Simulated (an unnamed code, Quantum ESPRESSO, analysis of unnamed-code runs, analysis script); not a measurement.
# Where Al_i (6-fold void) puts its levels in AlN (P6_3mc) (Quantum ESPRESSO)

At which Fermi levels does Al_i (6-fold void) in AlN (P6_3mc) change its charge? Model: a cell of 72 host atoms with 1 Al put in.

Method: Quantum ESPRESSO plane-wave DFT, PBEsol, GBRV 1.5 PBEsol potentials, in Quantum ESPRESSO 7.5.

## (1) Set-up

The cell holds 73 atoms: 37 Al and 36 N. Its edges and angles: a = 9.345 Å, b = 9.345 Å, c = 9.978 Å, α = 90.0°, β = 90.0°, γ = 120.0°. It derives from AlN (space group P6_3mc). Nearest the centre at fractional (0.667, 0.667, 0.345): Al73 at 0.00 Å, Al65 at 2.03 Å, N67 at 2.03 Å, Al41 at 2.03 Å, N43 at 2.03 Å, Al33 at 2.04 Å, N35 at 2.04 Å, N68 at 2.37 Å.

Structure file:

```xyz
73
Lattice="9.3450 0.0000 0.0000 -4.6725 8.0930 0.0000 0.0000 0.0000 9.9778" Properties=species:S:1:pos:R:3 pbc="T T T"
Al    1.5575    0.8992    2.4901
Al    0.0000    1.7984    4.9845
N     1.5575    0.8992    4.3946
N     0.0000    1.7984    1.9002
Al    1.5575    0.8992    7.4790
Al    0.0000    1.7984    9.9734
N     1.5575    0.8992    9.3835
N     0.0000    1.7984    6.8891
Al    0.0000    3.5969    2.4901
Al   -1.5575    4.4961    4.9845
N     0.0000    3.5969    4.3946
N    -1.5575    4.4961    1.9002
Al    0.0000    3.5969    7.4790
Al   -1.5575    4.4961    9.9734
N     0.0000    3.5969    9.3835
N    -1.5575    4.4961    6.8891
Al   -1.5575    6.2945    2.4901
Al   -3.1150    7.1938    4.9845
N    -1.5575    6.2945    4.3946
N    -3.1150    7.1938    1.9002
Al   -1.5575    6.2945    7.4790
Al   -3.1150    7.1938    9.9734
N    -1.5575    6.2945    9.3835
N    -3.1150    7.1938    6.8891
Al    4.6725    0.8992    2.4901
Al    3.1150    1.7984    4.9845
N     4.6725    0.8992    4.3946
N     3.1150    1.7984    1.9002
Al    4.6725    0.8992    7.4790
Al    3.1150    1.7984    9.9734
N     4.6725    0.8992    9.3835
N     3.1150    1.7984    6.8891
Al    3.1150    3.5969    2.4901
Al    1.5575    4.4961    4.9845
N     3.1150    3.5969    4.3946
N     1.5575    4.4961    1.9002
Al    3.1150    3.5969    7.4790
Al    1.5575    4.4961    9.9734
N     3.1150    3.5969    9.3835
N     1.5575    4.4961    6.8891
Al    1.5575    6.2945    2.4901
Al    0.0000    7.1938    4.9845
N     1.5575    6.2945    4.3946
N     0.0000    7.1938    1.9002
Al    1.5575    6.2945    7.4790
Al    0.0000    7.1938    9.9734
N     1.5575    6.2945    9.3835
N     0.0000    7.1938    6.8891
Al    7.7875    0.8992    2.4901
Al    6.2300    1.7984    4.9845
N     7.7875    0.8992    4.3946
N     6.2300    1.7984    1.9002
Al    7.7875    0.8992    7.4790
Al    6.2300    1.7984    9.9734
N     7.7875    0.8992    9.3835
N     6.2300    1.7984    6.8891
Al    6.2300    3.5969    2.4901
Al    4.6725    4.4961    4.9845
N     6.2300    3.5969    4.3946
N     4.6725    4.4961    1.9002
Al    6.2300    3.5969    7.4790
Al    4.6725    4.4961    9.9734
N     6.2300    3.5969    9.3835
N     4.6725    4.4961    6.8891
Al    4.6725    6.2945    2.4901
Al    3.1150    7.1938    4.9845
N     4.6725    6.2945    4.3946
N     3.1150    7.1938    1.9002
Al    4.6725    6.2945    7.4790
Al    3.1150    7.1938    9.9734
N     4.6725    6.2945    9.3835
N     3.1150    7.1938    6.8891
Al    3.1150    5.3953    3.4424
```

The host's dielectric constants go in as inputs: (4.51, 4.51, 4.73) along x, y and z for the electrons alone, (8.19, 8.19, 9.69) along x, y and z with the ions, from a response run on this crystal (DFPT, PBEsol, ph.x of Quantum ESPRESSO) at that run's own cell.

The cell's shortest repeat is 9.3 Å.

## (2) Quantum ESPRESSO: the charge states

Each charge needs its own total energy at its own relaxed structure. Quantum ESPRESSO starts from the structures that the unnamed code relaxed in the same cell. A uniform background keeps charged cells neutral.

Method: Quantum ESPRESSO plane-wave DFT, PBEsol, GBRV 1.5 PBEsol potentials. One state in full; the table below says how the others differ.

pw.in

```
&CONTROL
  calculation = 'relax'
  prefix = 'pwscf'
  outdir = './tmp'
  pseudo_dir = './pseudo'
  tprnfor = .true.
  disk_io = 'low'
  nstep = 70
  forc_conv_thr = 0.00078
  etot_conv_thr = 0.0001
/
&SYSTEM
  ibrav = 0
  nat = 73
  ntyp = 2
  ecutwfc = 40
  ecutrho = 324
  nbnd = 149
  occupations = 'fixed'
  tot_charge = 1
  nosym = .true.
/
&ELECTRONS
  conv_thr = 7d-08
  electron_maxstep = 100
  mixing_beta = 0.5
/
&IONS
  ion_dynamics = 'bfgs'
/
ATOMIC_SPECIES
Al    26.9815 al_pbesol_v1.uspp.F.UPF
N     14.0070 n_pbesol_v1.2.uspp.F.UPF
CELL_PARAMETERS angstrom
   9.3449669604   -0.0000000009    0.0000000000
  -4.6724836302    8.0929788684    0.0000000000
   0.0000000000    0.0000000000    9.9778324024
ATOMIC_POSITIONS crystal
Al     0.2225184339    0.1119748625    0.2488669339
Al     0.1114365049    0.2222929379    0.4979845509
[... 30 atom lines left out ...]
Al     0.5606670465    0.4544875398    0.2192907367
[... 1 atom line left out ...]
N      0.5594283081    0.4531948991    0.4581257431
N      0.4281259471    0.5474952883    0.1720069098
[... 4 atom lines left out ...]
Al     0.5601004376    0.7733536059    0.2202339791
[... 1 atom line left out ...]
N      0.5593738567    0.7736655412    0.4566779411
[... 14 atom lines left out ...]
Al     0.7886914496    0.5450977318    0.5205002976
[... 1 atom line left out ...]
N      0.7869746274    0.5485923048    0.1726664157
[... 4 atom lines left out ...]
Al     0.8806148420    0.7739087933    0.2217555241
Al     0.7889902885    0.9111379050    0.5201521365
N      0.8803739741    0.7742670943    0.4558580782
N      0.7863513591    0.9051177257    0.1730203220
[... 4 atom lines left out ...]
Al     0.6655551938    0.6660740883    0.3848583149
K_POINTS crystal
1
0.25 0.25 0.25 1.0
```

pp_potential.in

```
&INPUTPP
  prefix = 'pwscf'
  outdir = './tmp'
  filplot = 'potential.dat'
  plot_num = 11
/
&PLOT
  nfile = 1
  filepp(1) = 'potential.dat'
  iflag = 3
  output_format = 6
  fileout = 'potential.cube'
/
```

The run is started by

```sh
$ OMP_NUM_THREADS=1 mpirun -n 4 pw.x -in pw.in > pw.out
$ OMP_NUM_THREADS=1 mpirun -n 4 pp.x -in pp_potential.in > pp_potential.out
```

Output:

```text
[shortened: banners, details of potentials and solvers, and blank lines are left out]
     bravais-lattice index     =            0
     lattice parameter (alat)  =      17.6594  a.u.
     unit-cell volume          =    5092.3586 (a.u.)^3
     number of atoms/cell      =           73
     number of atomic types    =            2
     number of electrons       =       290.00
     number of Kohn-Sham states=          149
     kinetic-energy cutoff     =      40.0000  Ry
     charge density cutoff     =     324.0000  Ry
     scf convergence threshold =      7.0E-08
     mixing beta               =       0.5000
     number of iterations used =            8  plain     mixing
     energy convergence thresh.=      1.0E-04
     force convergence thresh. =      7.8E-04
     Exchange-correlation= SLA  PW   PSX  PSC
                           (   1   4  10   8   0   0   0)
     nstep                     =           70
     crystal axes: (cart. coord. in units of alat)
               a(1) = (   1.000000  -0.000000   0.000000 )
               a(2) = (  -0.500000   0.866025   0.000000 )
               a(3) = (   0.000000   0.000000   1.067723 )
     PseudoPot. # 1 for Al read from file:
     al_pbesol_v1.uspp.F.UPF
     Pseudo is Ultrasoft + core correction, Zval =  3.0
[...]
PseudoPot. # 2 for N  read from file:
     n_pbesol_v1.2.uspp.F.UPF
     Pseudo is Ultrasoft + core correction, Zval =  5.0
     atomic species   valence    mass     pseudopotential
     Al                3.00    26.98150     Al( 1.00)
     N                 5.00    14.00700     N ( 1.00)
     No symmetry found
     site n.     atom                  positions (alat units)
[...]
k = 0.2500 0.4330 0.2341 ( 21770 PWs)   bands (ev):
    -7.9422  -7.5930  -7.4239  -7.3528  -7.0890  -6.9773  -6.6991  -6.6755
[...]
highest occupied, lowest unoccupied level (ev):    10.1762   11.9177
!    total energy              =    -977.85088166 Ry
     estimated scf accuracy    <       0.00000005 Ry
[...]
convergence has been achieved in  11 iterations
     Forces acting on atoms (cartesian axes, Ry/au):
     atom    1 type  1   force =     0.00012565    0.00004527    0.00018785
[...]
Total force =     0.004942     Total SCF correction =     0.000371
[...]
number of scf cycles    =   1
     number of bfgs steps    =   0
     energy             new  =    -977.8508816581 Ry
     new trust radius        =       0.0026769421 bohr
[...]
ATOMIC_POSITIONS (crystal)
Al               0.2225270291        0.1119778225        0.2488768968
[...]
Self-consistent Calculation
[...]
k = 0.2500 0.4330 0.2341 ( 21770 PWs)   bands (ev):
    -7.9426  -7.5930  -7.4241  -7.3524  -7.0884  -6.9772  -6.6990  -6.6763
[...]
highest occupied, lowest unoccupied level (ev):    10.1732   11.9153
!    total energy              =    -977.85090649 Ry
[...]
convergence has been achieved in   6 iterations
     Forces acting on atoms (cartesian axes, Ry/au):
     atom    1 type  1   force =    -0.00004123    0.00003947   -0.00000897
[...]
Total force =     0.001890     Total SCF correction =     0.000021
[...]
bfgs converged in   3 scf cycles and   2 bfgs steps
[...]
End of BFGS Geometry Optimization
     Final energy             =    -977.8509064905 Ry
[...]
ATOMIC_POSITIONS (crystal)
Al               0.2225347270        0.1119806781        0.2488878482
[...]
JOB DONE.
```

Wall time 75 s (4 MPI ranks of Intel Xeon Platinum 8488C (Sapphire Rapids), shared host); peak memory 1.8 GiB.

The runs, on 4 MPI ranks of Intel Xeon Platinum 8488C (Sapphire Rapids), shared host:

```csv
charge,moment held (μB),k-points,occupations,outcome,force calls,largest force component (eV/Å),time
+1,no spin,"one point at (¼, ¼, ¼)",fixed,converged,3,0.017,75 s
+3,no spin,"one point at (¼, ¼, ¼)",fixed,converged,2,0.015,49 s
+2,1,"one point at (¼, ¼, ¼)",fixed,converged,3,0.012,2.6 min
0,1,"one point at (¼, ¼, ¼)",fixed,converged,2,0.016,1.8 min
```

## (3) Corrections and levels

A charged cell interacts with its periodic copies and the background. The energy of a point charge, screened by the host's static dielectric constant, removes the leading part. The potential at far atoms (Gaussian weight of 0.7 Å), less the host's and less the model's, gives a shift, which enters times the charge.

The host is the defect-free supercell at the same k-points; band edges come from the unit cell, dense mesh. Chemical potentials: Al (fcc) and N (N2 molecule), in the same program.

Quantum ESPRESSO, by state, in eV:

```csv
charge,moment (μB),"energy over the host, electrons at the valence top",point-charge term,shift at far sites,its spread,correction
+1,0,-85.468,0.261,0.090,0.095,0.351
+3,0,-93.285,2.348,0.082,0.062,2.594
+2,1,-89.145,1.044,0.083,0.063,1.210
0,1,-81.163,0.000,0.139,0.112,0.000
```

Potentials at atomic sites for charge +1, some of the atoms:

```csv
atom,"distance from the model charge, at the starting site (Å)",potential less the host's (eV),point-charge model (eV)
N67,2.054,-0.280,-0.303
Al41,2.128,0.246,-0.279
Al66,2.639,-0.587,-0.142
Al57,3.742,0.323,0.015
N20,3.914,0.299,0.030
N64,4.018,-0.264,0.028
N39,4.420,0.109,0.051
Al69,4.459,0.056,0.053
Al25,4.850,0.322,0.051
Al50,4.991,0.042,0.062
N52,4.999,0.224,0.062
N55,5.466,0.094,0.108
N16,5.854,0.111,0.107
Al54,5.864,0.325,0.108
Al29,6.240,0.243,0.118
```

Levels between the charges obtained, the lowest state of each, in eV from the valence top:

```csv
level,corrected,uncorrected
(+3/+2),2.756,4.140
(+2/+1),2.819,3.678
(+1/0),3.953,4.304
```

Limit set by the element alone; other compounds of these elements are not counted. Chemical potentials from the elements' reference states: Al 0.00 eV, N -2.98 eV. Formation energies (Al-rich), with the Fermi level at the valence top and at the conduction bottom (gap 4.08 eV):

```csv
charge,at valence top (eV),at conduction bottom (eV),correction included (eV)
+3,-0.01,12.21,2.59
+2,2.74,10.89,1.21
+1,5.56,9.64,0.35
0,9.52,9.52,0.00
```

(Fermi level (eV), lowest formation energy (eV)): (0.00, -0.01), (0.37, 1.10), (0.74, 2.21), (1.11, 3.32), (1.48, 4.43), (1.85, 5.54), (2.22, 6.66), (2.59, 7.77), (2.96, 8.53), (3.33, 8.90), (3.71, 9.27), (4.08, 9.52)

Limit set by the element alone; other compounds of these elements are not counted. Chemical potentials from the elements' reference states: N 0.00 eV, Al -2.98 eV. Formation energies (N-rich), with the Fermi level at the valence top and at the conduction bottom (gap 4.08 eV):

```csv
charge,at valence top (eV),at conduction bottom (eV),correction included (eV)
+3,2.97,15.20,2.59
+2,5.73,13.88,1.21
+1,8.55,12.62,0.35
0,12.50,12.50,0.00
```

Fermi level (eV), lowest formation energy (eV) and a bar from the least value:
```
     0.00       2.97 
     0.37       4.08 ###
     0.74       5.19 #######
     1.11       6.30 ##########
     1.48       7.41 ##############
     1.85       8.52 #################
     2.22       9.65 #####################
     2.59      10.76 #########################
     2.96      11.51 ###########################
     3.33      11.88 ############################
     3.71      12.25 #############################
     4.08      12.50 ##############################
```

## (4) Results

```
gap of the host                                                                                            : 4.08 eV
level (plus 2/plus 1)                                                                                      : 2.82 eV above the valence top
formation energy at charge plus 3, Fermi level at the valence top, the exchanged atoms from their elements : -0.01 eV
formation energy at charge plus 2, Fermi level at the valence top, the exchanged atoms from their elements : 2.74 eV
formation energy at charge plus 1, Fermi level at the valence top, the exchanged atoms from their elements : 5.56 eV
formation energy at charge 0, Fermi level at the valence top, the exchanged atoms from their elements      : 9.52 eV
```

In words: With Quantum ESPRESSO, Al_i (6-fold void) has (+2/+1) at 2.82 eV above the valence top and, in doubt (see the remarks), (+3/+2) at 2.76 and (+1/0) at 3.95 eV, in a gap of 4.08 eV (charges 0 to +3 were run). The largest correction, 2.594 eV at charge +3, is 2.348 eV from the point charge and 0.245 eV from the shift. (+3/+2) stands at 2.76 eV corrected and at 4.00 eV with the shift of the neutral cell alone and (+1/0) stands at 3.95 eV corrected and at 4.17 eV with the shift of the neutral cell alone; the second value is within 0.25 eV of a band edge or past it. The correction assumes a bound carrier. (+1/0) lies within 0.15 eV of a band edge, inside the error of the method. At this k-point the host supercell misses the unit cell's energy on a dense mesh by 0.016 eV an atom, so the levels may move on a mesh. The largest move off an ideal site is 0.3 Å at charge +3 and 0.9 Å at 0; each charge was relaxed from one start, so a lower structure may have been missed. The potential shift scatters over the far sites; times the charge that is up to 0.19 eV, a measure of how far the corrections hold. Under Al-rich conditions the lowest formation energy of the charges run is negative for Fermi levels from 0.00 to 0.00 eV. Where the chemical potentials rest on the N2 molecule, as in the limit rich in that element, it is taken at 0 K, with no correction of the binding and no zero-point energy. Limits: one k-point off the zone centre stands for the whole zone; the host was not tested for a distortion of lower energy; PBEsol makes the gap too small and tends to spread out bound carriers.

[Logs are printed without paths, hosts, clocks, repeated set-up lines and the standing remarks that a program may print on its own settings, such as how far it seeks lower states.]

[Hosts, paths, dates, database ids (printed as entryN), source tags and the programs' standing remarks are cut or masked in the printed files.]

[Where a table of states has a column of steps, it counts the stored structures, which are thinned; the runs took as many ionic steps or more.]

[For some hosts the program warned that the k-mesh of the response run may be too coarse for force constants and the static dielectric constant; such warnings are not shown here.]
